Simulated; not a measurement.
# Calculated records

### Glassy NaFeSi2O6 (120 atoms): geometry optimisation

The cell holds 120 atoms: 12 Fe, 12 Na, 72 O and 24 Si. Cell: a = 11.775 Å, b = 11.624 Å, c = 11.994 Å, α = 88.4°, β = 91.0°, γ = 91.0°. 120 atoms (12 Fe, 12 Na, 72 O, 24 Si) placed at random at 2.76 g/cm^3, melted at 4500 K for 20 ps at fixed volume with the Morse and Coulomb pair potential with partial charges (Pedone, Malavasi, Menziani, Cormack and Segre, J. Phys. Chem. B 110, 11780 (2006)). Quenched from 4500 K to 300 K at 20 K/ps and fixed volume, held 5 ps. The density is a measured one.; then relaxed.

* method: Kohn-Sham DFT, PBE, PAW (set soft_2), plane waves
* program: unnamed code
* settings of one run: cutoff 420 eV, 1×1×1 k-mesh, Gaussian occupations, smearing width 0.05 eV, collinear spin, threads 4, repeats 1×1×1, starting moments on Fe, summing to 30 μB
* cost: 3 runs, 29 min in all on 4 threads of Intel Xeon Platinum 8375C at 2.90GHz (Ice Lake), shared host (the runs of this entry)
* notes: The run is spin-polarised, with a total moment of 29.93 μB a cell (absolute 57.17). One k-point samples the zone, so gaps and level spacings can miss the band edges. 2 levels are partly filled, by over 2 % (at Γ alone): no clear gap opens at this level. Levels of broken or missing bonds inside a gap of the host would look the same. Without a Hubbard term or exact exchange, open shells on Fe are likely too delocalised. The Brillouin zone is sampled at Γ only, in a cell whose shortest periodic width is 12 Å, which is coarse for a cell with partly filled levels.
* energy change in the relaxation: -97.38 meV/atom
* r.m.s. displacement: 0.43 Å
* largest displacement: 2.086 Å
* free energy per atom: -1064.9986 eV/atom
* pressure: 0.01295 GPa
* r.m.s. force component: 0.00711 eV/Å
* wall time of the 3 DFT runs: 29 min

Relaxation lowers the energy by 97.4 meV/atom and moves atoms by 0.43 Å r.m.s.; the r.m.s. force component goes from 1.3 to 0.0071 eV/Å. Displacements are taken in the final cell, so they leave out its strain. By the final cutoffs 10 of 217 bonded pairs parted and 14 joined. The cell shrank by 1.6 % in volume.

[Hosts, paths, dates, database ids (printed as entryN), source tags and the programs' standing remarks are cut or masked in the printed files.]
